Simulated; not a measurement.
## H_i (6-fold void) in LiTaF6 (R-3), charge −1

One charge state (−1) of a hydrogen interstitial in LiTaF6 (R-3), run in a cell of 64 host atoms with 1 H put in.

Calculated with an electronic-structure code; plane-wave PAW DFT, PBEsol; relaxation and single points of a defect supercell at fixed charge in a uniform background.

Most raw output is cut from this account.

## (1) The starting structure

The cell holds 65 atoms: 8 Li, 8 Ta, 48 F and 1 H. Cell: a = 11.134 Å, b = 11.134 Å, c = 11.134 Å, α = 60.0°, β = 60.0°, γ = 60.0°. It derives from LiTaF6 (space group R-3). Nearest the centre at fractional (0.403, 0.403, 0.403): H65 at 0.00 Å, F36 at 2.19 Å, F13 at 2.19 Å, F19 at 2.19 Å, Ta58 at 2.65 Å, F40 at 2.86 Å, F23 at 2.86 Å, F14 at 2.86 Å. The cell carries charge −1.

Coordinates:

```xyz
65
Lattice="5.5634 3.2120 9.0934 -5.5634 3.2120 9.0934 0.0000 -6.4240 9.0934" Properties=species:S:1:pos:R:3 pbc="T T T"
Li    0.0000    0.0000    6.8200
Ta    0.0000    0.0000    0.0000
F     1.4170   -0.8578    7.9924
F    -1.4514   -0.7983    7.9924
F     0.0343    1.6561    7.9924
F    -1.4170    0.8578    5.6477
F     1.4514    0.7983    5.6477
F    -0.0343   -1.6561    5.6477
Li    0.0000   -3.2120   11.3667
Ta    0.0000   -3.2120    4.5467
F     1.4170   -4.0698   12.5391
F    -1.4514   -4.0103   12.5391
F     0.0343   -1.5559   12.5391
F    -1.4170   -2.3542   10.1944
F     1.4514   -2.4137   10.1944
F    -0.0343   -4.8681   10.1944
Li   -2.7817    1.6060   11.3667
Ta   -2.7817    1.6060    4.5467
F    -1.3646    0.7482   12.5391
F    -4.2331    0.8077   12.5391
F    -2.7474    3.2621   12.5391
F    -4.1987    2.4638   10.1944
F    -1.3303    2.4043   10.1944
F    -2.8160   -0.0501   10.1944
Li   -2.7817   -1.6060   15.9134
Ta   -2.7817   -1.6060    9.0934
F    -1.3646   -2.4638   17.0858
F    -4.2331   -2.4043   17.0858
F    -2.7474    0.0501   17.0858
F    -4.1987   -0.7482   14.7411
F    -1.3303   -0.8077   14.7411
F    -2.8160   -3.2621   14.7411
Li    2.7817    1.6060   11.3667
Ta    2.7817    1.6060    4.5467
F     4.1987    0.7482   12.5391
F     1.3303    0.8077   12.5391
F     2.8160    3.2621   12.5391
F     1.3646    2.4638   10.1944
F     4.2331    2.4043   10.1944
F     2.7474   -0.0501   10.1944
Li    2.7817   -1.6060   15.9134
Ta    2.7817   -1.6060    9.0934
F     4.1987   -2.4638   17.0858
F     1.3303   -2.4043   17.0858
F     2.8160    0.0501   17.0858
F     1.3646   -0.7482   14.7411
F     4.2331   -0.8077   14.7411
F     2.7474   -3.2621   14.7411
Li    0.0000    3.2120   15.9134
Ta    0.0000    3.2120    9.0934
F     1.4170    2.3542   17.0858
F    -1.4514    2.4137   17.0858
F     0.0343    4.8681   17.0858
F    -1.4170    4.0698   14.7411
F     1.4514    4.0103   14.7411
F    -0.0343    1.5559   14.7411
Li    0.0000    0.0000   20.4601
Ta    0.0000    0.0000   13.6401
F     1.4170   -0.8578   21.6325
F    -1.4514   -0.7983   21.6325
F     0.0343    1.6561   21.6325
F    -1.4170    0.8578   19.2878
F     1.4514    0.7983   19.2878
F    -0.0343   -1.6561   19.2878
H     0.0000    0.0000   10.9942
```

Known beforehand: the electronic dielectric constant, 2.05, and the static one, 6.02, computed on the host (DFPT, PBEsol).

The cell's shortest repeat is 11.1 Å.

## (2) Geometry, PBEsol

Random displacements of about 0.05 Å break the site symmetry at the start, so that the relaxation can reach a distorted minimum if there is one. Forces are taken at one point at (¼, ¼, ¼). The cell holds 1 electron more than the neutral one, with a uniform background that keeps it neutral on the whole.

File qm1.relax/input.yaml:

```yaml
crystal:
  lattice:
    - [2.78168807, 1.60600837, 4.54669953]
    - [-2.78168807, 1.60600837, 4.54669953]
    - [0.0, -3.21201669, 4.54669955]
  atoms:
    - { symbol: Li, position: [0.5, 0.5, 0.5] }
    - { symbol: Ta, position: [0.0, 0.0, 0.0] }
    - { symbol: F, position: [0.75164076, 0.24222292, 0.76398312] }
    - { symbol: F, position: [0.24222292, 0.76398312, 0.75164076] }
    - { symbol: F, position: [0.76398312, 0.75164076, 0.24222292] }
    - { symbol: F, position: [0.24835924, 0.75777708, 0.23601688] }
    - { symbol: F, position: [0.75777708, 0.23601688, 0.24835924] }
    - { symbol: F, position: [0.23601688, 0.24835924, 0.75777708] }
  supercell: [2, 2, 2]
  defects:
    - { interstitial: { symbol: H, position: [0.403011, 0.403011, 0.403011] } }
total_charge: -1
basis:
  ecutwfc: 420
  xc_grid: 2
hamiltonian:
  xc: pbesol
kpoints:
  mp_grid: { grid: [1, 1, 1], shift: [0.25, 0.25, 0.25] }
scf:
  occupations: { method: fixed }
  max_iter: 100
output:
  forces: true
  charged_corrections: { epsilon: 2.05, static_epsilon: 6.02 }
relax:
  f_tol: 0.02
  max_steps: 80
  random_displacement: { amplitude: 0.05, seed: 3574 }
checkpoint:
  write: "../qm1.relax.run"
  compress: false
  write_wavefunctions: true
  write_every: 100000
```

Launch:

```bash
$ dft run input.yaml --threads 4 --pin off --max-ram 6594MiB --backend cpu --events-out ev --progress --plain --runs-dir out
```

Run time: 3.7 min. Hardware: 4 threads of Arm Neoverse V2, shared host; peak memory 1.9 GiB; 14 min of CPU time.

The steps of the relaxation:

```csv
step,energy less that of the first step (eV),largest force component (eV/Å)
1,0.0000,2.8829
2,-1.4197,1.9487
3,-2.2023,2.0367
4,-2.7323,1.7535
5,-3.1819,1.3429
6,-3.4270,1.2712
7,-3.5337,0.2217
8,-3.5547,0.0450
9,-3.5584,0.1924
10,-3.5632,0.0116
11,-3.5632,0.0116
12,-3.5542,0.3286
13,-3.5673,0.0602
14,-3.5666,0.0845
15,-3.5686,0.0332
16,-3.5676,0.0862
17,-3.5687,0.0162
```

Relaxation steps 12, 14, 16 were tried and not accepted.

The atoms that moved most (Å, from the sites as typed, ahead of the random displacement, the mean shift of all atoms taken out):

```csv
atom,dx,dy,dz,length
H65,0.006,-0.008,0.653,0.653
F13,0.164,-0.301,0.298,0.454
F36,0.173,0.295,0.294,0.451
F19,-0.334,0.003,0.286,0.440
Li25,0.160,0.091,-0.152,0.239
Li49,0.000,-0.183,-0.150,0.236
Li41,-0.156,0.090,-0.148,0.233
Ta58,0.003,-0.002,-0.218,0.218
```

The largest force component ends at 0.0162 eV/Å, within the tolerance of 0.02 eV/Å. The energy fell by 3.57 eV, counted from the randomly displaced start.

Neighbours of H65 at the end:

```csv
atom,distance (Å)
Ta58,1.776
F13,2.207
F19,2.208
F36,2.210
F40,3.031
F14,3.033
F23,3.045
Li9,3.135
Li33,3.142
Li17,3.155
```

## (3) Single point

This run also reports how far each state near the gap is spread.

File qm1.point/input.yaml:

```yaml
crystal:
  checkpoint: "../qm1.relax.run"
  host: checkpoint
total_charge: -1
basis:
  ecutwfc: 420
  xc_grid: 2
hamiltonian:
  xc: pbesol
kpoints:
  mp_grid: { grid: [1, 1, 1], shift: [0.25, 0.25, 0.25] }
scf:
  occupations: { method: fixed }
  max_iter: 100
output:
  forces: true
  eigenvalues: true
  charged_corrections:
    epsilon: 2.05
    static_epsilon: 6.02
    defect_position: [0.403011, 0.403011, 0.403011]
  eigenstates: { localisation: true }
  populations: true
  band_densities: [{ bands: [v1, v1] }, { bands: [c1, c1] }]
  write_density: true
  write_potential: true
  volumetric_format: npy
checkpoint:
  read: "../qm1.relax.run"
  write: "../qm1.point.run"
  compress: false
  write_wavefunctions: false
  write_every: 100000
```

Run time: 13 s. Hardware: 4 threads; peak memory 1.7 GiB; 48 s of CPU time.

States next to the filling edge at the first k-point, on the run's own zero (eigenstates.tsv). The participation number counts the atoms that a state is spread over, of 65; bands count from 0.

```csv
spin,band,energy (eV),occupation,participation,largest share on,share
both,227,-0.208,2.00,6.3,F46,0.21
both,228,-0.205,2.00,6.3,F56,0.22
both,229,0.103,2.00,4.5,F46,0.33
both,230,0.110,2.00,4.7,F56,0.34
both,231,0.168,2.00,4.8,F56,0.29
both,232,2.641,2.00,2.8,H65,0.57
both,233,5.257,0.00,9.7,Ta50,0.20
both,234,5.259,0.00,12.5,Ta50,0.17
both,235,5.260,0.00,12.2,Ta26,0.17
both,236,5.317,0.00,14.2,Ta18,0.14
both,237,5.317,0.00,10.2,Ta10,0.18
```

Under PBEsol at one point at (¼, ¼, ¼), the highest filled state is spread over 3 of 65 atoms, and the lowest empty one, 2.62 eV above it, is spread over 10 of 65 atoms.

Valence electrons by atom (Löwdin), nearest atoms first, with the excess over far atoms of the same element, which can also hold differences between inequivalent host sites (the log counts sites from 0):

```csv
atom,distance from the centre (Å),electrons,excess
H65,0.65,1.227,-
Ta58,2.42,11.140,0.205
F19,2.61,7.487,0.051
F36,2.61,7.487,0.051
F13,2.62,7.487,0.051
F40,2.78,7.432,-0.004
F14,2.78,7.431,-0.005
F23,2.79,7.431,-0.005
```

Smooth density of the highest filled band in the ac plane at fractional y = 0.403, through the centre, with atoms of F and H within 0.45 Å of it.

Ten steps, logarithmic in the rise over the least value, from '0' (0.00 Å⁻³) to '9' (0.76 Å⁻³), each cell a mean:
```
0000000000000000000000000000000
0000000000000000000000000000000
0000000000000000000000000000000
0000000000000000000000000000000
0000000000000000000000000000000
0000000000110000000000000000000
0000000000232100000000000000000
0000000000134200000000000000000
0000000000233100002200000000000
0000100000012111003520000000000
0000000001233212311320000000000
0000000012456663231000000000000
0000000002468987411000000000000
0000000001358998521011000000000
0000000000135787522555310000000
0000000000012455422677521000000
0000000000001122210343321000000
0000000000000001000010000000000
0000000000000000000000000000000
0000000000000000000000000000000
0000000000000000000000000000000
0000000000000000000000000000000
0000000000000000000000000000000
0000000000000000000000000000000
```
Columns run along a (11.1 Å), rows up along c (11.1 Å). Atoms in or near the plane, at fractional coordinates: F at (0.12, 0.37), F at (0.39, 0.12), F at (0.13, 0.11), F at (0.12, 0.86), F at (0.39, 0.66), F at (0.13, 0.61), F at (0.66, 0.36), F at (0.90, 0.11), F at (0.63, 0.11), F at (0.62, 0.87), F at (0.89, 0.62), F at (0.63, 0.60), H at (0.43, 0.43).

Smooth density of the lowest empty band in the ac plane at fractional y = 0.403, through the centre, with atoms of F and H within 0.45 Å of it.

Values in units of 1e-2 Å⁻³, 13 rows by 16 columns, each cell a mean:
```
0.1 0.3 0.0 0.0 0.0 0.0 0.1 1.2 2.2 0.2 0.0 0.0 0.0 0.0 0.0 0.1
0.0 0.1 0.1 0.0 0.0 0.0 0.0 0.0 0.1 0.8 1.8 0.1 0.0 0.0 0.0 0.0
0.0 0.1 0.0 0.0 0.0 0.0 0.0 0.0 0.0 0.0 0.7 0.3 0.1 0.0 0.0 0.0
0.0 0.1 0.0 0.0 0.0 0.0 0.0 0.0 0.0 0.0 0.0 0.1 0.1 0.1 0.0 0.0
0.0 1.0 0.9 0.0 0.0 0.0 0.0 0.0 0.0 0.0 0.0 0.0 0.0 0.7 0.5 0.0
0.3 0.4 0.3 0.0 0.0 0.0 0.0 0.0 0.0 0.0 0.0 0.0 0.0 0.0 0.1 0.4
2.6 2.1 1.1 0.1 0.0 0.0 0.0 0.0 0.0 0.0 0.0 0.0 0.0 0.0 0.1 1.9
0.5 0.8 0.9 0.1 0.0 0.0 0.0 0.0 0.0 0.0 0.0 0.0 0.0 0.0 0.0 0.2
0.1 2.4 2.5 0.4 0.0 0.0 0.0 0.0 0.0 0.0 0.0 0.0 0.0 0.0 0.0 0.0
0.0 0.1 0.1 0.1 0.1 0.0 0.0 0.0 0.0 0.0 0.0 0.0 0.0 0.0 0.0 0.0
0.0 0.0 0.1 0.0 0.1 0.4 0.3 0.7 0.2 0.0 0.1 0.0 0.0 0.0 0.0 0.0
0.6 0.1 0.6 0.1 0.1 0.6 1.0 2.2 3.1 0.3 2.2 0.3 0.0 0.2 0.1 0.3
1.8 0.9 0.0 0.0 0.0 0.1 0.3 2.1 2.3 0.3 0.2 0.2 0.0 0.0 0.0 0.1
```
Columns run along a (11.1 Å), rows up along c (11.1 Å). Atoms in or near the plane, at fractional coordinates: F at (0.12, 0.37), F at (0.39, 0.12), F at (0.13, 0.11), F at (0.12, 0.86), F at (0.39, 0.66), F at (0.13, 0.61), F at (0.66, 0.36), F at (0.90, 0.11), F at (0.63, 0.11), F at (0.62, 0.87), F at (0.89, 0.62), F at (0.63, 0.60), H at (0.43, 0.43).

Valence density in the ac plane at fractional y = 0.403, through the centre, with atoms of F and H within 0.45 Å of it. It is the smooth field of the valence electrons, not physical close to the nuclei.

Ten steps, logarithmic in the rise over the least value, from '_' (0 e/Å³) to '@' (10 e/Å³), each cell a mean:
```
::====--::....______________..::--==--::....______________....
::==****==::__________________..--++**++--..________________..
::++%%@@%%==..________________..--**@@@@##--..________________
..--##@@@@##--..________________..==%%@@%%++::________________
__..--**##**--..__________________..==****++::________________
______..::--::..........____________..::::::..________________
__........______..::====::..______....__________........______
..--====--..____..--**##**==....::--==--..______::--++==::....
::==##%%##==..____::++##%%**--::--++####++::____::++##%%**--::
--==**@@@@##==..__..::==**++==----++%%@@%%++::__..--##%%%%++--
======**##**==..____..::----==++++==++####++--..__..--****++==
======------::..______..::----++++++----==--::..____..::------
::--==--::....________::--====--====----::....____________....
::==****==::__________..--====------==++==--..______________..
::==%%@@%%++::__________..::--::::--++%%%%##--..______________
__--**@@@@##--..____________........==##@@@@**--______________
__..::++##**--..____________________..==####**--..____________
______..::::::..______________________..::----::..____________
__......__________......________........____..........________
..::====--..____..--====--::....::==++==::..____..--==--::..__
::==**%%##==..__..--**%%##++::::--++%%%%**--..__::==**##++--::
----**%%@@##==..__::++%%%%##==----++%%@@@@++::__..--**%%%%++--
======**####==::____::==****========++####++--..__..--****++==
======--====--..______..::------====--------::______..::------
```
Columns run along a (11.1 Å), rows up along c (11.1 Å). Atoms in or near the plane, at fractional coordinates: F at (0.12, 0.37), F at (0.39, 0.12), F at (0.13, 0.11), F at (0.12, 0.86), F at (0.39, 0.66), F at (0.13, 0.61), F at (0.66, 0.36), F at (0.90, 0.11), F at (0.63, 0.11), F at (0.62, 0.87), F at (0.89, 0.62), F at (0.63, 0.60), H at (0.43, 0.43).

## (4) A variation

The first relaxation is repeated from another random start, with a change in its input.

File qm1.try0/input.yaml:

```yaml
crystal:
  lattice:
    - [2.78168807, 1.60600837, 4.54669953]
    - [-2.78168807, 1.60600837, 4.54669953]
    - [0.0, -3.21201669, 4.54669955]
  atoms:
    - { symbol: Li, position: [0.5, 0.5, 0.5] }
    - { symbol: Ta, position: [0.0, 0.0, 0.0] }
    - { symbol: F, position: [0.75164076, 0.24222292, 0.76398312] }
    - { symbol: F, position: [0.24222292, 0.76398312, 0.75164076] }
    - { symbol: F, position: [0.76398312, 0.75164076, 0.24222292] }
    - { symbol: F, position: [0.24835924, 0.75777708, 0.23601688] }
    - { symbol: F, position: [0.75777708, 0.23601688, 0.24835924] }
    - { symbol: F, position: [0.23601688, 0.24835924, 0.75777708] }
  supercell: [2, 2, 2]
  defects:
    - { interstitial: { symbol: H, position: [0.403011, 0.403011, 0.403011] } }
total_charge: -1
basis:
  ecutwfc: 420
  xc_grid: 2
hamiltonian:
  xc: pbesol
kpoints:
  mp_grid: { grid: [1, 1, 1], shift: [0.25, 0.25, 0.25] }
scf:
  occupations: { method: cold, width: 0.1 }
  max_iter: 100
output:
  forces: true
  charged_corrections:
    epsilon: 2.05
    static_epsilon: 6.02
    defect_position: [0.403011, 0.403011, 0.403011]
relax:
  f_tol: 0.02
  max_steps: 40
  random_displacement: { amplitude: 0.05, seed: 3674 }
```

Elapsed: 2.9 min, on 4 threads; peak memory 1.8 GiB; 11 min of CPU time.

What was changed: wide smearing. The energy stays within 0.1 meV, so this change doesn't matter here.

## (5) A variation

qm1.try2/input.yaml, as its differences from qm1.try0/input.yaml of step 4:

```diff
@@ -26,3 +26,3 @@
 scf:
-  occupations: { method: cold, width: 0.1 }
+  occupations: { method: fixed }
   max_iter: 100
@@ -37,2 +37,2 @@
   max_steps: 40
-  random_displacement: { amplitude: 0.05, seed: 3674 }
+  random_displacement: { amplitude: 0.15, seed: 3676 }
```

Wall time 3.2 min (4 threads); peak memory 1.8 GiB.

The change under test: another random start. Keys that steer the run, such as step limits, occupations and the start, can differ too, as the input shows.

Relaxation path:

```csv
step,energy less that of the first step (eV),largest force component (eV/Å)
1,0.0000,10.5801
2,-8.9721,3.2352
3,-11.2342,2.2608
4,-12.1949,1.6211
5,-12.7490,1.2325
6,-13.0472,1.0644
7,-13.2495,0.0900
8,-13.2595,0.1124
9,-13.2652,0.0715
10,-13.2675,0.0890
11,-13.2692,0.0631
12,-13.2710,0.0160
13,-13.2710,0.0159
14,-13.2716,0.0118
```

The atoms that moved most (Å, from the sites as typed, ahead of the random displacement, the mean shift of all atoms taken out):

```csv
atom,dx,dy,dz,length
H65,0.003,0.000,0.644,0.644
F36,0.156,0.319,0.289,0.458
F13,0.202,-0.294,0.287,0.457
F19,-0.353,-0.027,0.282,0.452
Li49,-0.002,-0.187,-0.154,0.242
Li41,-0.160,0.093,-0.155,0.241
Li25,0.161,0.090,-0.154,0.240
Ta58,0.000,0.000,-0.226,0.226
```

With the change (another random start) the relaxation ends 0.000 eV above the first, level with it.

## (6) Outcome

| Property | Result |
| --- | --- |
| charge | −1 |
| total moment | none, the run has no spin polarisation |
| energy gained in the first finished relaxation of this state as set up | 3.57 eV, from the start as set up |
| largest displacement from the places given at the start | 0.65 Å |
| neighbours of H65 | Ta 1.78, F 2.21, F 2.21, F 2.21, F 3.03, F 3.03, F 3.05 Å |
| highest filled state at the first k-point | spread over 3 of 65 atoms |
| lowest empty state at the first k-point | 2.62 eV above it, spread over 10 of 65 atoms |

**Reading.** At charge −1 the cell relaxes by 3.57 eV from its start (a figure that depends in part on that start) in its first finished relaxation; after the last one (PBEsol) atoms stand up to 0.65 Å from the places given at the start; at the first k-point the highest filled state is spread over 3 of 65 atoms and the lowest empty one lies 2.62 eV above it. The energy fell by 3.569 eV from the randomly displaced start; against the sites as typed, H65 ends farthest off, by 0.65 Å, once the mean shift is taken out. H65 ends 0.65 Å from where it was put, so the defect's name tells the start alone. Atoms in the farther half of the cell moved by 0.10 Å (median): the host may distort by itself, the coarse k-points may move its atoms, or the cell is too small for the defect's strain, so these moves and energies may not be those of an isolated defect. With the change (another random start) the relaxation ends 0.000 eV above the first, level with it. Keep in mind: one k-point off the zone centre stands for the whole zone; PBEsol makes the gap too small and tends to spread out bound carriers; spin–orbit coupling, which can matter with heavy atoms, is left out.

[Logs are printed without paths, hosts, clocks, repeated set-up lines and the standing remarks that a program may print on its own settings, such as how far it seeks lower states.]

[Hosts, paths, dates, database ids (printed as entryN), source tags and the programs' standing remarks are cut or masked in the printed files.]

[A defect's name tells the site on which it was built; relaxed atoms can leave that site.]

[For some hosts the program warned that the k-mesh of the response run may be too coarse for force constants and the static dielectric constant; such warnings are not shown here.]
